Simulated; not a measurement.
## Charge state −1 of As_Al in Al2O3 (R-3c)

How does the lattice of Al2O3 (R-3c) respond to As_Al at charge −1, and which states lie at the filling edge? The model is a cell of 80 host atoms with 1 Al taken out and 1 As put in.

Main program and level: unnamed code; plane-wave PAW DFT, PBEsol; relaxation and single points of a defect supercell at fixed charge in a uniform background.

## 1. The starting structure

The cell holds 80 atoms: 31 Al, 1 As and 48 O. Cell: a = 10.278 Å, b = 10.278 Å, c = 10.278 Å, α = 55.3°, β = 55.3°, γ = 55.3°. It derives from Al2O3 (space group R-3c). Nearest the centre at fractional (0.426, 0.426, 0.426): As2 at 0.00 Å, O49 at 1.86 Å, O20 at 1.86 Å, O26 at 1.86 Å, O47 at 1.97 Å, O25 at 1.97 Å, O18 at 1.97 Å, Al1 at 2.66 Å. The cell carries charge −1.

Known beforehand: the electronic dielectric constant, (3.29, 3.29, 3.26), and the static one, (9.66, 9.66, 11.75), from a response run on this crystal (DFPT, PBEsol) at that run's own cell.

The cell's shortest repeat is 9.5 Å.

The run is spin-polarised, with the moment locked to 1 μB.

## 2. Geometry, PBEsol

Each atom starts 0.05 Å or so off its site in a random direction: a symmetric start keeps its symmetry, and would miss off-centre moves and Jahn–Teller distortions. Forces are taken at one point at (¼, ¼, ¼). The cell holds 1 electron more than the neutral one, with a uniform background that keeps it neutral on the whole. The electron count is odd, so at least one spin is unpaired; this run locks the moment at 1 μB.

Contents of qm1_M1.relax/input.yaml:

```yaml
crystal:
  lattice:
    - [4.77330533, 2.75586912, 8.67524507]
    - [-4.77330533, 2.75586912, 8.67524507]
    - [0.0, -5.51173823, 8.67524507]
  atoms:
    - { symbol: Al, position: [0.3239766, 0.3239766, 0.3239766] }
    - { symbol: As, position: [0.4260234, 0.4260234, 0.4260234] }
    - { symbol: Al, position: [0.0739766, 0.0739766, 0.0739766] }
    - { symbol: Al, position: [0.1760234, 0.1760234, 0.1760234] }
    - { symbol: O, position: [0.22208415, 0.02791585, 0.375] }
    - { symbol: O, position: [0.47208415, 0.125, 0.27791585] }
    - { symbol: O, position: [0.02791585, 0.375, 0.22208415] }
    - { symbol: O, position: [0.375, 0.22208415, 0.02791585] }
    - { symbol: O, position: [0.125, 0.27791585, 0.47208415] }
    - { symbol: O, position: [0.27791585, 0.47208415, 0.125] }
    - { symbol: Al, position: [0.3239766, 0.3239766, 0.8239766] }
    - { symbol: Al, position: [0.4260234, 0.4260234, 0.9260234] }
    - { symbol: Al, position: [0.0739766, 0.0739766, 0.5739766] }
    - { symbol: Al, position: [0.1760234, 0.1760234, 0.6760234] }
    - { symbol: O, position: [0.22208415, 0.02791585, 0.875] }
    - { symbol: O, position: [0.47208415, 0.125, 0.77791585] }
    - { symbol: O, position: [0.02791585, 0.375, 0.72208415] }
    - { symbol: O, position: [0.375, 0.22208415, 0.52791585] }
    - { symbol: O, position: [0.125, 0.27791585, 0.97208415] }
    - { symbol: O, position: [0.27791585, 0.47208415, 0.625] }
    - { symbol: Al, position: [0.3239766, 0.8239766, 0.3239766] }
    - { symbol: Al, position: [0.4260234, 0.9260234, 0.4260234] }
    - { symbol: Al, position: [0.0739766, 0.5739766, 0.0739766] }
    - { symbol: Al, position: [0.1760234, 0.6760234, 0.1760234] }
    - { symbol: O, position: [0.22208415, 0.52791585, 0.375] }
    - { symbol: O, position: [0.47208415, 0.625, 0.27791585] }
    - { symbol: O, position: [0.02791585, 0.875, 0.22208415] }
    - { symbol: O, position: [0.375, 0.72208415, 0.02791585] }
    - { symbol: O, position: [0.125, 0.77791585, 0.47208415] }
    - { symbol: O, position: [0.27791585, 0.97208415, 0.125] }
    - { symbol: Al, position: [0.3239766, 0.8239766, 0.8239766] }
    - { symbol: Al, position: [0.4260234, 0.9260234, 0.9260234] }
    - { symbol: Al, position: [0.0739766, 0.5739766, 0.5739766] }
    - { symbol: Al, position: [0.1760234, 0.6760234, 0.6760234] }
    - { symbol: O, position: [0.22208415, 0.52791585, 0.875] }
    - { symbol: O, position: [0.47208415, 0.625, 0.77791585] }
    - { symbol: O, position: [0.02791585, 0.875, 0.72208415] }
    - { symbol: O, position: [0.375, 0.72208415, 0.52791585] }
    - { symbol: O, position: [0.125, 0.77791585, 0.97208415] }
    - { symbol: O, position: [0.27791585, 0.97208415, 0.625] }
    - { symbol: Al, position: [0.8239766, 0.3239766, 0.3239766] }
    - { symbol: Al, position: [0.9260234, 0.4260234, 0.4260234] }
    - { symbol: Al, position: [0.5739766, 0.0739766, 0.0739766] }
    - { symbol: Al, position: [0.6760234, 0.1760234, 0.1760234] }
    - { symbol: O, position: [0.72208415, 0.02791585, 0.375] }
    - { symbol: O, position: [0.97208415, 0.125, 0.27791585] }
    - { symbol: O, position: [0.52791585, 0.375, 0.22208415] }
    - { symbol: O, position: [0.875, 0.22208415, 0.02791585] }
    - { symbol: O, position: [0.625, 0.27791585, 0.47208415] }
    - { symbol: O, position: [0.77791585, 0.47208415, 0.125] }
    - { symbol: Al, position: [0.8239766, 0.3239766, 0.8239766] }
    - { symbol: Al, position: [0.9260234, 0.4260234, 0.9260234] }
    - { symbol: Al, position: [0.5739766, 0.0739766, 0.5739766] }
    - { symbol: Al, position: [0.6760234, 0.1760234, 0.6760234] }
    - { symbol: O, position: [0.72208415, 0.02791585, 0.875] }
    - { symbol: O, position: [0.97208415, 0.125, 0.77791585] }
    - { symbol: O, position: [0.52791585, 0.375, 0.72208415] }
    - { symbol: O, position: [0.875, 0.22208415, 0.52791585] }
    - { symbol: O, position: [0.625, 0.27791585, 0.97208415] }
    - { symbol: O, position: [0.77791585, 0.47208415, 0.625] }
    - { symbol: Al, position: [0.8239766, 0.8239766, 0.3239766] }
    - { symbol: Al, position: [0.9260234, 0.9260234, 0.4260234] }
    - { symbol: Al, position: [0.5739766, 0.5739766, 0.0739766] }
    - { symbol: Al, position: [0.6760234, 0.6760234, 0.1760234] }
    - { symbol: O, position: [0.72208415, 0.52791585, 0.375] }
    - { symbol: O, position: [0.97208415, 0.625, 0.27791585] }
    - { symbol: O, position: [0.52791585, 0.875, 0.22208415] }
    - { symbol: O, position: [0.875, 0.72208415, 0.02791585] }
    - { symbol: O, position: [0.625, 0.77791585, 0.47208415] }
    - { symbol: O, position: [0.77791585, 0.97208415, 0.125] }
    - { symbol: Al, position: [0.8239766, 0.8239766, 0.8239766] }
    - { symbol: Al, position: [0.9260234, 0.9260234, 0.9260234] }
    - { symbol: Al, position: [0.5739766, 0.5739766, 0.5739766] }
    - { symbol: Al, position: [0.6760234, 0.6760234, 0.6760234] }
    - { symbol: O, position: [0.72208415, 0.52791585, 0.875] }
    - { symbol: O, position: [0.97208415, 0.625, 0.77791585] }
    - { symbol: O, position: [0.52791585, 0.875, 0.72208415] }
    - { symbol: O, position: [0.875, 0.72208415, 0.52791585] }
    - { symbol: O, position: [0.625, 0.77791585, 0.97208415] }
    - { symbol: O, position: [0.77791585, 0.97208415, 0.625] }
  host:
    repeats: [2, 2, 2]
    atoms:
      - { symbol: Al, position: [0.6479532, 0.6479532, 0.6479532] }
      - { symbol: Al, position: [0.8520468, 0.8520468, 0.8520468] }
      # ... 8 more atoms of the perfect host
total_charge: -1
basis:
  ecutwfc: 420
  xc_grid: 2
hamiltonian:
  xc: pbesol
  pseudopotentials: { kind: paw, paw: { folder: soft_1 }, xc_functional: pbe }
kpoints:
  mp_grid: { grid: [1, 1, 1], shift: [0.25, 0.25, 0.25] }
magnetization:
  spin_polarized: true
  initial_magnetization: 1
  spin_locking: { lock_magnetization: hard }
scf:
  occupations: { method: fixed }
  max_iter: 100
output:
  forces: true
  charged_corrections:
    epsilon: [3.29, 3.29, 3.26]
    static_epsilon: [9.66, 9.66, 11.75]
    defect_position: [0.426023, 0.426023, 0.426023]
relax:
  f_tol: 0.02
  max_steps: 80
  random_displacement: { amplitude: 0.05, seed: 3126 }
checkpoint:
  write: "../qm1_M1.relax.run"
  compress: false
  write_wavefunctions: true
  write_every: 100000
```

Started as:

```sh
dft run input.yaml --threads 4 --pin off --max-ram 7536MiB --backend cpu --events-out ev --progress --plain --runs-dir out
```

Numbers of over 12 decimals in the logs are rounded to 6 here.

The log of the run:

```text
[... repeated set-up lines and file paths are left out, and long positions are rounded to six places ...]
Engine: dft, aarch64-unknown-linux-gnu
Pseudopotentials: kind: paw
Pseudopotential: Al, paw, valence charge 3, recommended cutoff 420 eV (normal), soft_1/Al.paw
Pseudopotential: As, paw, valence charge 15, recommended cutoff 420 eV (normal), soft_1/As.paw
Pseudopotential: O, paw, valence charge 6, recommended cutoff 420 eV (normal), soft_1/O.paw
Functional definition: PBEsol
  exchange = pbesol_x
  correlation = pbesol_c
Crystal: 80 atoms, lattice volume = 684.717 Å³
Basis set: ecut = 420 eV, 13355 PW (Γ), exchange–correlation on 144×144×144 points (8 copies of the dense FFT grid, shifted against one another)
Bands: 279, of which v1, the nominal top of the filled ones, is band 199 counted from 1 (198 counted from 0)
Symmetry: 1 space group operations
k-points: 1
Non-local potential: Al, projectors of the file, l = 0: 2, l = 1: 2, l = 2: 1
Non-local potential: As, projectors of the file, l = 0: 2, l = 1: 2, l = 2: 3, l = 3: 1
Non-local potential: O, projectors of the file, l = 0: 2, l = 1: 2, l = 2: 1
PAW form: soft (Blöchl's): semilocal exchange-correlation on the pseudo side does not see the compensation charge
PAW frozen core: Al, regenerated for the run's functional, and the local potential with it (the file was generated under x = pbe(κ = 0.804, μ = 0.219515), c = pbe(β = 0.066725))
PAW frozen core: As, regenerated for the run's functional, and the local potential with it (the file was generated under x = pbe(κ = 0.804, μ = 0.219515), c = pbe(β = 0.066725))
PAW frozen core: O, regenerated for the run's functional, and the local potential with it (the file was generated under x = pbe(κ = 0.804, μ = 0.219515), c = pbe(β = 0.066725))
PAW one-centre angular grid: Al, 110 points (default); XC on 64 Gauss nodes
PAW one-centre angular grid: As, 590 points (default); XC on 64 Gauss nodes
PAW one-centre angular grid: O, 110 points (default); XC on 64 Gauss nodes
Initial density: superposition of atomic densities (chi_scale 0.1, normalization cell, long waves kept (reshape's long-wave potential 0.30 eV rms))
Starting moments: Σ|m| = 1 μB on 80 of 80 sites
Initial wavefunctions: pseudopotential atomic-orbital guess
Functional: x = pbesol(κ = 0.804, μ = 0.123457), c = pbesol(β = 0.046)
SCF iter   1: F=—  HF=-48117.782980 eV  |F-HF|=—  |Δ(HF+E_count)|=         —  Δρ=5.61e-2 (↑5.54e-2 ↓5.61e-2)  dr2=8.22e1  dr2_m=3.21e-3  M=1.000 μB ∫|m|=1.001 μB  β_m=0.30  ethr=3.10e-3  ⟨swp⟩=5.0  Hψ=1806  notcnv=0  defer=154
preconditioner: auto → Resta (q_TF=auto, 2.491 Å⁻¹)  ε∞=3.3  [insulator: Δε(μ)=0.888 eV  Ē_g=18.213 eV  n_scr=174 (ndim 8)  ℏωp=27.9 eV  f_vac=0.000  ε∞_Penn≈3.3]
spin=Collinear: Resta preconditioning applied to the charge; magnetization (m = ρ↑ − ρ↓) channel mixes plain (no charge-response kernel on spin).
SCF iter   2: F=—  HF=-48100.535634 eV  |F-HF|=—  |Δ(HF+E_count)|=    1.72e1  Δρ=2.83e-2 (↑2.76e-2 ↓2.83e-2)  dr2=2.17e1  dr2_m=1.87e-3  M=1.000 μB ∫|m|=1.003 μB  β_m=0.44  ethr=3.10e-3  ⟨swp⟩=3.0  Hψ=924  notcnv=0  defer=157
SCF iter   3: F=—  HF=-48094.695228 eV  |F-HF|=—  |Δ(HF+E_count)|=    5.84e0  Δρ=1.18e-2 (↑1.16e-2 ↓1.18e-2)  dr2=2.02e0  dr2_m=4.73e-4  M=1.000 μB ∫|m|=1.013 μB  β_m=0.68  ethr=3.10e-3  ⟨swp⟩=3.0  Hψ=801  notcnv=0  defer=156
SCF iter   4: F=—  HF=-48094.281789 eV  |F-HF|=—  |Δ(HF+E_count)|=   4.13e-1  Δρ=1.33e-3 (↑1.33e-3 ↓1.29e-3)  dr2=2.50e-2  dr2_m=1.24e-5  M=1.000 μB ∫|m|=1.025 μB  β_m=0.75  ethr=5.09e-4  ⟨swp⟩=2.5  Hψ=978  notcnv=0  defer=157
SCF iter   5: F=—  HF=-48094.284588 eV  |F-HF|=—  |Δ(HF+E_count)|=   2.80e-3  Δρ=4.60e-4 (↑4.60e-4 ↓4.58e-4)  dr2=4.08e-3  dr2_m=2.02e-6  M=1.000 μB ∫|m|=1.025 μB  β_m=0.71  ethr=6.30e-6  ⟨swp⟩=2.5  Hψ=808  notcnv=0  defer=157
SCF iter   6: F=—  HF=-48094.284907 eV  |F-HF|=—  |Δ(HF+E_count)|=   3.18e-4  Δρ=1.61e-4 (↑1.57e-4 ↓1.61e-4)  dr2=4.61e-4  dr2_m=4.82e-7  M=1.000 μB ∫|m|=1.025 μB  β_m=0.74  ethr=1.03e-6  ⟨swp⟩=2.0  Hψ=959  notcnv=0  defer=157
SCF iter   7: F=—  HF=-48094.285045 eV  |F-HF|=—  |Δ(HF+E_count)|=   1.38e-4  Δρ=5.52e-5 (↑5.52e-5 ↓5.50e-5)  dr2=7.18e-5  dr2_m=6.96e-8  M=1.000 μB ∫|m|=1.025 μB  β_m=0.71  ethr=1.16e-7  ⟨swp⟩=2.0  Hψ=793  notcnv=0  defer=157
SCF iter   8: F=-48094.285061 eV  HF=-48094.285062 eV  |F-HF|=1.58e-7  |Δ(HF+E_count)|=   1.65e-5  Δρ=1.87e-5 (↑1.85e-5 ↓1.87e-5)  dr2=9.75e-6  dr2_m=8.87e-9  M=1.000 μB ∫|m|=1.025 μB  ethr=2.52e-9  ⟨swp⟩=2.0  Hψ=1764  notcnv=0
SCF 1 converged in 8 iterations: F = -48094.285061 eV  dr2 = 9.75e-6
  greatest PAW one-centre occupation: 1.000 electrons in one spin orbital (limit 2), on the As atom at site 1 (counted from 0), in its partial waves of l = 2
relax step   1: F+E_penalty+E_count = -48094.28506139 eV  Δ(F+E_penalty+E_count) = +0.000e0 eV  max|allowed force component| = 5.161e0 eV/Å  Δτ_max = 0.0000 Å  (8 SCF iters, dr2 threshold 1.00e-5 eV, accepted)
[... the SCF cycles and remarks between the steps are left out from here to the last step ...]
relax step   2: F+E_penalty+E_count = -48097.01379325 eV  Δ(F+E_penalty+E_count) = -2.729e0 eV  max|allowed force component| = 2.392e0 eV/Å  Δτ_max = 0.1071 Å  (6 SCF iters, dr2 threshold 1.00e-4 eV, accepted)
relax step   3: F+E_penalty+E_count = -48098.74655502 eV  Δ(F+E_penalty+E_count) = -1.733e0 eV  max|allowed force component| = 2.479e0 eV/Å  Δτ_max = 0.1571 Å  (7 SCF iters, dr2 threshold 1.00e-4 eV, accepted)
relax step   4: F+E_penalty+E_count = -48099.42449456 eV  Δ(F+E_penalty+E_count) = -6.779e-1 eV  max|allowed force component| = 1.360e0 eV/Å  Δτ_max = 0.1950 Å  (7 SCF iters, dr2 threshold 1.00e-4 eV, accepted)
relax step   5: F+E_penalty+E_count = -48099.62580519 eV  Δ(F+E_penalty+E_count) = -2.013e-1 eV  max|allowed force component| = 9.153e-1 eV/Å  Δτ_max = 0.0629 Å  (5 SCF iters, dr2 threshold 1.00e-4 eV, accepted)
relax step   6: F+E_penalty+E_count = -48099.74733379 eV  Δ(F+E_penalty+E_count) = -1.215e-1 eV  max|allowed force component| = 2.845e-1 eV/Å  Δτ_max = 0.2000 Å  (6 SCF iters, dr2 threshold 1.00e-4 eV, accepted)
relax step   7: F+E_penalty+E_count = -48099.80068481 eV  Δ(F+E_penalty+E_count) = -5.335e-2 eV  max|allowed force component| = 1.119e-1 eV/Å  Δτ_max = 0.0360 Å  (6 SCF iters, dr2 threshold 7.82e-6 eV, accepted)
relax step   8: F+E_penalty+E_count = -48099.79630594 eV  Δ(F+E_penalty+E_count) = +4.379e-3 eV  max|allowed force component| = 1.314e-1 eV/Å  Δτ_max = 0.0256 Å  (6 SCF iters, dr2 threshold 1.21e-6 eV, rejected (line search))
SCF iter   1: F=—  HF=-48099.804795 eV  |F-HF|=—  |Δ(HF+E_count)|=         —  Δρ=4.48e-4 (↑4.22e-4 ↓4.48e-4)  dr2=4.27e-3  dr2_m=1.01e-4  M=1.000 μB ∫|m|=1.055 μB  β_m=0.30  ethr=1.13e-5  ⟨swp⟩=5.0  Hψ=1093  notcnv=0  defer=157
SCF iter   2: F=—  HF=-48099.804060 eV  |F-HF|=—  |Δ(HF+E_count)|=   7.36e-4  Δρ=3.08e-4 (↑2.95e-4 ↓3.08e-4)  dr2=2.05e-3  dr2_m=5.08e-5  M=1.000 μB ∫|m|=1.055 μB  β_m=0.62  ethr=1.08e-6  ⟨swp⟩=1.5  Hψ=575  notcnv=0  defer=157
SCF iter   3: F=—  HF=-48099.803461 eV  |F-HF|=—  |Δ(HF+E_count)|=   5.99e-4  Δρ=7.51e-5 (↑6.70e-5 ↓7.51e-5)  dr2=9.61e-5  dr2_m=1.23e-6  M=1.000 μB ∫|m|=1.055 μB  β_m=0.60  ethr=5.17e-7  ⟨swp⟩=2.0  Hψ=754  notcnv=0  defer=155
SCF iter   4: F=—  HF=-48099.803915 eV  |F-HF|=—  |Δ(HF+E_count)|=   4.54e-4  Δρ=2.62e-5 (↑2.62e-5 ↓2.44e-5)  dr2=9.48e-6  dr2_m=1.00e-7  M=1.000 μB ∫|m|=1.055 μB  β_m=0.78  ethr=2.42e-8  ⟨swp⟩=2.5  Hψ=800  notcnv=0  defer=153
SCF iter   5: F=—  HF=-48099.803915 eV  |F-HF|=—  |Δ(HF+E_count)|=   1.74e-7  Δρ=7.95e-6 (↑7.57e-6 ↓7.95e-6)  dr2=1.18e-6  dr2_m=2.75e-9  M=1.000 μB ∫|m|=1.055 μB  β_m=0.68  ethr=2.39e-9  ⟨swp⟩=2.0  Hψ=802  notcnv=0  defer=153
iter 6 did not close the SCF: its close was put off for a magnetic moment that had not settled (scf_convergence_deferred on its scf_iter line)
SCF iter   6: F=-48099.803915 eV  HF=-48099.803915 eV  |F-HF|=9.35e-9  |Δ(HF+E_count)|=   2.45e-7  Δρ=2.45e-6 (↑2.45e-6 ↓2.45e-6)  dr2=8.40e-8  dr2_m=1.06e-9  M=1.000 μB ∫|m|=1.055 μB  β_m=0.81  ethr=2.52e-11  ⟨swp⟩=2.5  Hψ=1768  notcnv=0
SCF iter   7: F=-48099.803915 eV  HF=-48099.803915 eV  |F-HF|=4.29e-9  |Δ(HF+E_count)|=   1.09e-8  Δρ=7.36e-7 (↑7.36e-7 ↓7.01e-7)  dr2=1.28e-8  dr2_m=1.04e-10  M=1.000 μB ∫|m|=1.055 μB  ethr=2.12e-11  ⟨swp⟩=2.0  Hψ=1368  notcnv=0
SCF 9 converged in 7 iterations: F = -48099.803915 eV  dr2 = 1.28e-8
relax step   9: F+E_penalty+E_count = -48099.80391463 eV  Δ(F+E_penalty+E_count) = -3.230e-3 eV  max|allowed force component| = 5.935e-3 eV/Å  Δτ_max = 0.0080 Å  (7 SCF iters, accepted)
NSCF: frozen V_eff on 1 k-points
the band table was solved once a step of the walk had ended and its energy, with any forces and stress, was formed, with the checks that follow a solve (2817 applications of the Hamiltonian). They found nothing against the state; [...]
SCF converged after 7 iterations
Stability checked in part: among states of this total moment the steps that led to this state did not find it unstable. No probe was made; neither looks for a lower state of another moment (fixed_total_moment; see scf.lower_state_search)
Magnetization: 1.0000 μB (199.0000 up, 198.0000 down)
Absolute magnetization: 1.0573 μB (∫|ρ↑−ρ↓|, with the PAW one-centre terms)
Spin contamination: 0.0018 ħ² per cell (⟨S²⟩ above its minimum at these occupations)
Per-site moments (μB) at R_I (Å): [(-0.000388878, 0.779056), (0.215775, 0.817127), (3.965873088796179e-5, 0.765836), [... 77 left out ...]
Free energy (F): -48099.803915 eV
Harris-Foulkes:  -48099.803915 eV  (|F-HF|=4.29e-9)
Internal energy: -48099.803915 eV  (E = F + TS)
E sigma→0 (E₀):  -48099.803915 eV
Fermi energy:    11.809207 (↑ 11.809207, ↓ 9.590848) eV
--- Per-component energies (eV) ---
  E_band       = 279.682366
  E_kinetic    = 9195.542467
  E_local      = -17884.801643  (includes V_loc(G=0)·N_el)
  E_nonlocal   = 2434.424588
  E_hartree    = 7174.807688
  E_xc         = -4725.773744
  E_vxc        = -5475.595487  (∫ρ·V_xc dr)
  E_paw        = -23697.045854  (= ΣΔE_a)
  E_vpaw       = -2339.542312  (= ΣTr[D̂ρ^β])
  E_aug_tail   = 0.038040  (compensation charges beyond the density's cutoff)
  E_ewald      = -20600.249017
  E_core_change = 3.253561  (= ΣΔE_core)
  E_smearing   = -0.000000  (= −TS)
  E_closure    = 0.000000  (closes the sum)
  E_deformation_potential = -18.670996  (in the stress; not in F)
  Σ components = -48099.803915   (vs F -48099.803915, Δ=0.00e0)
--- Forces (eV/Å), atoms counted from 1 ---
  atom   1  Al    -0.00535850    -0.00165504     0.00117488
  atom   2  As    -0.00252971    -0.00026326     0.00331064
  [... 15 atoms left out ...]
  atom  18  O     -0.00104572    -0.00154857    -0.00244243
  [... 1 atom left out ...]
  atom  20  O      0.00053103     0.00264214     0.00014172
  [... 4 atoms left out ...]
  atom  25  O     -0.00123128     0.00088466    -0.00560603
  atom  26  O      0.00157042     0.00513479    -0.00042734
  [... 20 atoms left out ...]
  atom  47  O      0.00319503     0.00227271    -0.00269688
  [... 1 atom left out ...]
  atom  49  O      0.00593498     0.00544896    -0.00038784
  [... 3 atoms left out ...]
  atom  53  Al     0.00125042     0.00455402     0.00468811
  [... 9 atoms left out ...]
  atom  63  Al     0.00017973    -0.00013296    -0.00094265
  [... 17 atoms left out ...]
  max |Σ_I F_I| component: 2.96e-5 eV/Å
--- Charged-cell corrections in eV (Makov–Payne, q = -1.000 e, ε = [9.660, 9.660, 11.750]) ---
  F (periodic)     = -48099.803915  (uncorrected; the corrections below are reported, never added to it)
  E_corr1          = +0.228800  (monopole, q²α_M/2ε̄L, of the cell on which ε is isotropic)
  F Makov-Payne    = -48099.575115  (F + E_corr1; no measured alignment; for a localised charge, not one spread in a band: unchecked)
  no potential alignment in this run, which stands beside a crystal: run the host's input off dft write-host-input, and read the two finished runs by dft place-levels (neither reads a slab, a wire or a sheet, whose cell leaves a vacuum)
--- Band table (eV) ---
  k-point 0 ↑: bands = ["-25.4470", "-25.4470", "-25.2343", "-25.2342", [... 271 left out ...] "20.7076", "20.7603", "20.8406", "20.8467"]
  k-point 0 ↓: bands = ["-25.4219", "-25.4218", "-25.1088", "-25.1088", [... 271 left out ...] "20.7322", "20.7727", "20.8513", "20.8640"]
--- Relaxed structure (9 steps of the walk, 8 accepted, 0 SCFs on fresh bases) ---
  F+E_penalty+E_count = -48099.80391463 eV   max|allowed force component| = 5.935e-3 eV/Å
  atoms:
    - { symbol: Al, position: [0.330810, 0.331089, 0.330794] }
    - { symbol: As, position: [0.449145, 0.449476, 0.449203] }
    [... 15 atoms left out ...]
    - { symbol: O, position: [0.375634, 0.204162, 0.533369] }
    [... 1 atom left out ...]
    - { symbol: O, position: [0.246226, 0.471415, 0.657814] }
    [... 4 atoms left out ...]
    - { symbol: O, position: [0.203870, 0.533670, 0.375654] }
    - { symbol: O, position: [0.471121, 0.658069, 0.246279] }
    [... 20 atoms left out ...]
    - { symbol: O, position: [0.533328, 0.375978, 0.203879] }
    [... 1 atom left out ...]
    - { symbol: O, position: [0.657644, 0.246633, 0.471224] }
    [... 3 atoms left out ...]
    - { symbol: Al, position: [0.572398, 0.072816, 0.571438] }
    [... 9 atoms left out ...]
    - { symbol: Al, position: [0.571363, 0.572781, 0.072535] }
    [... 17 atoms left out ...]
```

Elapsed: 2.7 min, on 4 threads of Arm Neoverse V1, shared host; peak memory 2.4 GiB.

(Continued in part 2 of 3.)

[Logs are printed without paths, hosts, clocks, repeated set-up lines and the standing remarks that a program may print on its own settings, such as how far it seeks lower states.]

[Hosts, paths, dates, database ids (printed as entryN), source tags and the programs' standing remarks are cut or masked in the printed files.]

[A defect's name tells the site on which it was built; relaxed atoms can leave that site.]

[For some hosts the program warned that the k-mesh of the response run may be too coarse for force constants and the static dielectric constant; such warnings are not shown here.]
